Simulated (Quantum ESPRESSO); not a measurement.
# AlN: pressure against volume, fitted and tested on a withheld row

System: AlN, 1 Al and 1 N in the cell, space group F-43m. From the study “AlN (F-43m): mode Grüneisen parameters from a pressure series”.

Method: DFT LDA, scalar-relativistic, plane waves, PseudoDojo norm-conserving pseudopotentials (Quantum ESPRESSO 7.5). Settings shared by all rows: cutoff 92 Ry, 8×8×8 k-mesh, fixed occupations, SCF threshold 1.00e-12 Ry.

Each row is one run; the cell is scaled evenly and the fractional positions agree within 0.0002.

Results; the value marked ? is withheld (times on 4 MPI ranks of Arm Neoverse V1, shared host):

| volume (Å³/atom) | pressure (GPa) | time |
| --- | --- | --- |
| 9.3736 | 20.03 | 7.7 s |
| 9.5101 | 16.03 | 4.4 s |
| 9.6562 | 12.03 | 4.5 s |
| 9.8135 | 8.02 | 4.3 s |
| 9.9837 | 4.02 | 4.8 s |
| 10.169 | ? | 4.3 s |
| 10.372 | -3.98 | 4 s |

Q: What pressure should the row at volume = 10.169 Å³/atom hold? Fit a suitable law to the other rows.

**Law.** The bulk modulus is B = −dP/d ln V, and it changes with volume, so the pressure is fitted as a parabola in u = ln(V/9.8135). In symbols, P = c0 + c1 u + c2 u², with pressure in GPa.

**Fit.** Least squares on 6 rows gives c0 = 8.0233, c1 = -241.298 and c2 = 442.898.

| volume (Å³/atom) | u | computed | fit | computed − fit |
| --- | --- | --- | --- | --- |
| 9.3736 | -0.045862 | 20.03 | 20.021 | 0.009 |
| 9.5101 | -0.031405 | 16.03 | 16.038 | -0.008 |
| 9.6562 | -0.016159 | 12.03 | 12.038 | -0.008 |
| 9.8135 | 0 | 8.02 | 8.023 | -0.003 |
| 9.9837 | 0.017195 | 4.02 | 4.005 | 0.015 |
| 10.372 | 0.055351 | -3.98 | -3.976 | -0.004 |

At V = 9.8135, where u = 0, the slope gives B = −dP/d ln V = 241 GPa. The fit crosses zero pressure at u = 0.0356, V = 10.17 Å³/atom.

**Prediction.** At volume = 10.169 Å³/atom, u = 0.035585, so the law predicts -0.002 GPa. The computed value is 0.02 GPa, 0.022 above the prediction. The row lies between fitted rows, so this is an interpolation. The miss is 2.6 times the rms residual of the fit, 0.009.

[Hosts, paths, dates, database ids (printed as entryN), source tags and the programs' standing remarks are cut or masked in the printed files.]
